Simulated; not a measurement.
# Charge state 0 of Ta_Al in AlN (F-43m), part 2 of 2

How does the lattice of AlN (F-43m) respond to Ta_Al at charge 0, and which states lie at the filling edge? The model is a cell of 54 host atoms with 1 Al taken out and 1 Ta put in.

Plane-wave PAW DFT, r2SCAN; relaxation and single points of a defect supercell.

So far: The starting structure; Relaxation, r2SCAN.

### Step 3. Levels and charges at this geometry

Level of this step: plane-wave PAW DFT, r2SCAN; single point of a neutral defect supercell on the structure relaxed with r2SCAN; PAW set soft_1.

Defect states can disperse in a cell of this size, so the energy is taken again at a 2×2×2 shifted mesh, on the relaxed structure. This run also reports how far each state near the gap is spread.

The sampling is now a 2×2×2 shifted mesh.

The input, q0.point/input.yaml:

```yaml
crystal:
  checkpoint: "../q0.relax.run"
  host: checkpoint
basis:
  ecutwfc: 500
  xc_grid: 2
hamiltonian:
  xc: r2scan
  pseudopotentials: { kind: paw, paw: { folder: soft_1 } }
kpoints:
  mp_grid: { grid: [2, 2, 2], shift: [0.5, 0.5, 0.5] }
scf:
  occupations: { method: fermi_dirac, width: 0.01 }
  max_iter: 60
output:
  forces: true
  eigenvalues: true
  charged_corrections:
    epsilon: 4.64
    static_epsilon: 8.51
    defect_position: [0.333333, 0.666667, 0.666667]
  eigenstates: { localisation: true }
  populations: true
  band_densities: [{ bands: [v1, v1] }, { bands: [c1, c1] }]
  write_density: true
  write_potential: true
  volumetric_format: npy
checkpoint:
  read: "../q0.relax.run"
  write: "../q0.point.run"
  compress: false
  write_wavefunctions: false
  write_every: 100000
```

Launch:

```console
dft run input.yaml --threads 4 --pin off --max-ram 7536MiB --backend cpu --events-out ev --progress --plain --runs-dir out
```

Numbers of over 12 decimals in the logs are rounded to 6 here.

What it wrote:

```text
[...]
crystal.checkpoint: the structure is that of <dir>, a `relax` run, at its step 7: its result, under r2scan at a charge of 0 e; 54 atoms read, 0 with a starting moment; crystal.structure_sha256 for this input is
[...]
Crystal: 54 atoms, lattice volume = 563.102 Å³
Basis set: ecut = 500 eV, 14331 PW (Γ), exchange–correlation on 144×144×144 points (8 copies of the dense FFT grid, shifted against one another)
Bands: 167, of which v1, the nominal top of the filled ones, is band 113 counted from 1 (112 counted from 0)
Symmetry: 1 space group operations
[...]
k-points: 4 of 8 (time reversal used)
[...]
SCF iter   8: F=-34467.717929 eV  HF=-34467.717929 eV  |F-HF|=3.82e-9  |Δ(HF+E_count)|=  6.04e-10  Δρ=2.04e-6  dr2=1.98e-8  dr2_τ=3.03e-9  ethr=4.42e-11  ⟨swp⟩=14.2  Hψ=4419  notcnv=0
SCF 1 converged in 8 iterations: F = -34467.717929 eV  dr2 = 1.98e-8
[...]
SCF converged after 8 iterations
Free energy (F): -34467.717929 eV
[...]
Internal energy: -34467.717928 eV  (E = F + TS)
E sigma→0 (E₀):  -34467.717929 eV
Entropy (-TS):   -0.000001 eV (-0.000 meV/atom)
Fermi energy:    10.861283 eV
[...]
--- Forces (eV/Å), atoms counted from 1 ---
  atom   1  Al     0.00546419     0.11586153    -0.00429328
  atom   2  N     -0.02648471    -0.06532482    -0.03532517
  [... 2 atoms left out ...]
  atom   5  Al     0.04344825    -0.00963369    -0.05232320
  [... 7 atoms left out ...]
  atom  13  Al     0.01354345     0.04181780     0.03123787
  [... 3 atoms left out ...]
  atom  17  Al     0.05378831     0.03877768     0.07779467
  atom  18  N     -0.01051977    -0.18657340     0.00287737
  [... 10 atoms left out ...]
  atom  29  Al     0.03552494     0.05014392     0.07924908
  atom  30  N     -0.19206011    -0.00198772     0.01217596
  [... 3 atoms left out ...]
  atom  34  N     -0.08135588    -0.07774415    -0.06367209
  atom  35  Ta     0.21364142     0.18321252    -0.09398129
  atom  36  N     -0.03200554    -0.02953442     0.01768408
  [... 10 atoms left out ...]
  atom  47  Al    -0.00853187     0.04383129    -0.05665891
  [... 7 atoms left out ...]
  max |Σ_I F_I| component: 4.23e-3 eV/Å
--- Band table (eV) ---
[...]
[... further k-points left out ...]
--- Löwdin populations: 54 sites ---
  site symbol       q [e]
     0     Al      1.8896
     1      N      6.0470
  [... 2 atoms left out ...]
     4     Al      1.9325
  [... 7 atoms left out ...]
    12     Al      1.9028
  [... 3 atoms left out ...]
    16     Al      1.9023
    17      N      5.9613
  [... 10 atoms left out ...]
    28     Al      1.9025
    29      N      5.9627
  [... 3 atoms left out ...]
    33      N      5.8904
    34     Ta     11.9090
    35      N      5.8938
  [... 10 atoms left out ...]
    46     Al      1.9308
  [... 7 atoms left out ...]
  spilling = 0.007970 (of n_electrons = 226.000000)
--- Band densities, each state counted as filled ---
  window                                       electrons  max residual (eV)  cut levels
  bands: [v1, v1]                               2.000000            9.0e-10           0
  bands: [c1, c1]                               2.000000             1.4e-4           0
```

Wall time 51 s (4 threads of Arm Neoverse V1, shared host); peak memory 2.6 GiB; 3.3 min of CPU time.

Under r2SCAN at a 2×2×2 shifted mesh the largest force component on this structure is 0.21 eV/Å, so it isn't at rest in these settings.

From eigenstates.tsv, first k-point; energies on the run's zero. The participation number counts the atoms that a state is spread over, of 54; bands count from 0.

```
spin  band  energy (eV)  occupation  participation  largest share on  share
both   107        6.743        2.00           26.6               N42   0.09
both   108        6.814        2.00           26.9               N42   0.11
both   109        6.816        2.00           26.8               N42   0.11
both   110        7.010        2.00           25.2               N42   0.10
both   111        7.017        2.00           28.2               N42   0.07
both   112       10.424        2.00            5.9              Ta35   0.38
both   113       11.454        0.00           10.7              Ta35   0.27
both   114       11.821        0.00           14.3              Ta35   0.22
both   115       11.872        0.00            3.7              Ta35   0.50
both   116       12.045        0.00           10.5              Ta35   0.28
both   117       12.325        0.00           46.1              Ta35   0.05
```

Under r2SCAN at the first k-point of a 2×2×2 shifted mesh, the highest filled state is spread over 6 of 54 atoms, and the lowest empty one, 1.03 eV above it, is spread over 11 of 54 atoms.

Löwdin populations of the atoms near the centre, and their excess over far atoms of the same element, which can also hold differences between inequivalent host sites (the log counts sites from 0):

```
atom  distance from the centre (Å)  electrons  excess
Ta35                          0.30     11.909       -
 N18                          1.93      5.961  -0.089
 N30                          1.94      5.963  -0.088
 N36                          2.07      5.894  -0.156
 N34                          2.09      5.890  -0.160
 Al5                          3.00      1.932   0.043
Al47                          3.02      1.931   0.042
Al17                          3.10      1.902   0.013
```

Smooth density of the highest filled band in the ac plane at fractional y = 0.667, through the centre, with atoms of Al and Ta within 0.45 Å of it.

Ten steps, logarithmic in the rise over the least value, from '0' (0.000 Å⁻³) to '9' (0.088 Å⁻³), each cell a mean:
```
20111111000000000000112344
53112221100000000000123566
76313332110000000000023567
88623443310000000011102467
89844566531011000001211357
78855678762133210001221146
45425689985245531000011013
11114679987666653000000000
00123568989887765200000000
00112346888888876301110000
00011234565578876411110000
00001122332257776412210000
00000112210146776413320000
00000001110024665413420000
00000000000012444201320000
00000000000000121001210000
00000000000000000000111000
00000000000000000000111000
00000000000000000000000000
00000000000000000000000000
00000000000000000001210000
10000000000000000001221000
10000000000000000000111000
00000000000000000000001110
```
Columns run along a (9.3 Å), rows up along c (9.3 Å). Atoms in or near the plane, at fractional coordinates: Al at (0.00, 0.00), Al at (0.00, 0.33), Al at (0.00, 0.67), Al at (0.33, 0.01), Al at (0.33, 0.33), Ta at (0.36, 0.64), Al at (0.67, 0.00), Al at (0.68, 0.33), Al at (0.68, 0.67).

Smooth density of the lowest empty band in the ac plane at fractional y = 0.667, through the centre, with atoms of Al and Ta within 0.45 Å of it.

Ten steps, logarithmic in the rise over the least value, from '_' (0.00 Å⁻³) to '@' (0.13 Å⁻³), each cell a mean:
```
____..::::::::::..__::----------..__________________
____..::::------::..::========----..________________
__....::::------::..::==++++====--::________________
__..----::--------::::==++**++==--::____....________
__::++++--::--==--::..==******++==::__......________
__::++**==::++++==::::::==++++++==--....::..________
__..--====::**%%**====++==--::----..__......________
____::::::::**@@%%########**++==::______....________
____..::::--++####%%##%%@@@@%%**++::____..........__
____..::::--==++==++##%%@@@@@@%%**==................
..__..::::--------::++##@@@@@@%%##++................
..____..::::------::::==**%%%%%%##==..::::..........
....__....::::::::::..::--++####**==..--==::........
..............::::..::--==::==++**==..--==::____....
____......__________::==++++--::--::....--::________
____..........______::==++++++==..____..::......____
____....::::....____..--==++++++--..____............
..__....::::::....__..--==========::____........::..
........::::::....____::----====--::..__..........::
..........::::....____..::--------::____..__........
..................____..::::::--::..__......____....
..______........______........::::..____....______..
______......________........____________......______
____....::::..______..::::::::..____________________
```
Columns run along a (9.3 Å), rows up along c (9.3 Å). Atoms in or near the plane, at fractional coordinates: Al at (0.00, 0.00), Al at (0.00, 0.33), Al at (0.00, 0.67), Al at (0.33, 0.01), Al at (0.33, 0.33), Ta at (0.36, 0.64), Al at (0.67, 0.00), Al at (0.68, 0.33), Al at (0.68, 0.67).

Electrostatic potential energy in the ac plane at fractional y = 0.667, through the centre, with atoms of Al and Ta within 0.45 Å of it. With pseudopotentials it is smooth inside the atoms' cores, unlike the true potential.

Ten even steps from '0' (-18 eV) to '9' (16 eV), each cell a mean:
```
86367763685368744884478645
43357875333367874343478864
65567887655577887654678887
75578877777678878876778888
74027766666557766775367766
45215752135556643455346533
54556730001467535645666446
95478740000157636984577549
86367761000026754785377645
44357875100015775443367764
55567877521035777654577877
77678877765556778876677777
76447766777667766775467666
46435643456556643455346533
54566634544656534545666446
95467636983577636984577548
97357754795367754895377645
44357775344367875443367764
54567877644577887644577877
77677777776678878876677778
76347765675457766775467666
46435633356446633465346433
54666635744666535545666446
95478745994577637973677549
```
Columns run along a (9.3 Å; values clipped at the 3rd and 97th percentile), rows up along c (9.3 Å). Atoms in or near the plane, at fractional coordinates: Al at (0.00, 0.00), Al at (0.00, 0.33), Al at (0.00, 0.67), Al at (0.33, 0.01), Al at (0.33, 0.33), Ta at (0.36, 0.64), Al at (0.67, 0.00), Al at (0.68, 0.33), Al at (0.68, 0.67).

From the caveats of place-levels on the r2SCAN run of this state at a 2×2×2 shifted mesh, each cut to its opening words:

- charge 0: its alignment with the host at atomic sites is doubtful: the mean over the far sites moves by +0.0644 eV from their farther parts to their nearer, more than [...]
- charge 0: its displacements don't fall off away from the defect: farther atoms stand 0.016 Å off the host's places

### Step 4. Outcome

| Item | Value |
| --- | --- |
| charge | 0 |
| total moment | none, the run has no spin polarisation |
| energy gained in the first finished relaxation of this state as set up | 3.15 eV, from the randomly displaced start |
| largest displacement from the ideal sites | 0.30 Å |
| neighbours of Ta35 | N 1.92, N 1.93, N 2.13, N 2.13, Al 2.94, Al 2.95, Al 2.95, Al 2.96 Å |
| move of Ta35 off its site | 0.30 Å |
| highest filled state at the first k-point | spread over 6 of 54 atoms |
| lowest empty state at the first k-point | 1.03 eV above it, spread over 11 of 54 atoms |

What this shows: At charge 0 the cell relaxes by 3.15 eV from its start (a figure that depends in part on that start) in its first finished relaxation; after the last one (r2SCAN) atoms stand up to 0.30 Å from the ideal sites; at the first k-point the highest filled state is spread over 6 of 54 atoms and the lowest empty one lies 1.03 eV above it. place-levels (r2SCAN) holds charge 0 at 0 μB, and puts (+1/0) at 3.64 eV and (0/−1) at 3.92 eV above the valence top, with a gap of 3.92 eV. The energy fell by 3.151 eV from the randomly displaced start; against the sites as typed, Ta35 ends farthest off, by 0.30 Å, once the mean shift is taken out. What this leaves open: r2SCAN makes the gap too small and tends to spread out bound carriers; spin–orbit coupling, which can matter with heavy atoms, is left out; force components of up to 0.21 eV/Å remain in a run at the final settings.

[Logs are printed without paths, hosts, clocks, repeated set-up lines and the standing remarks that a program may print on its own settings, such as how far it seeks lower states.]

[Hosts, paths, dates, database ids (printed as entryN), source tags and the programs' standing remarks are cut or masked in the printed files.]

[A defect's name tells the site on which it was built; relaxed atoms can leave that site.]

[For some hosts the program warned that the k-mesh of the response run may be too coarse for force constants and the static dielectric constant; such warnings are not shown here.]
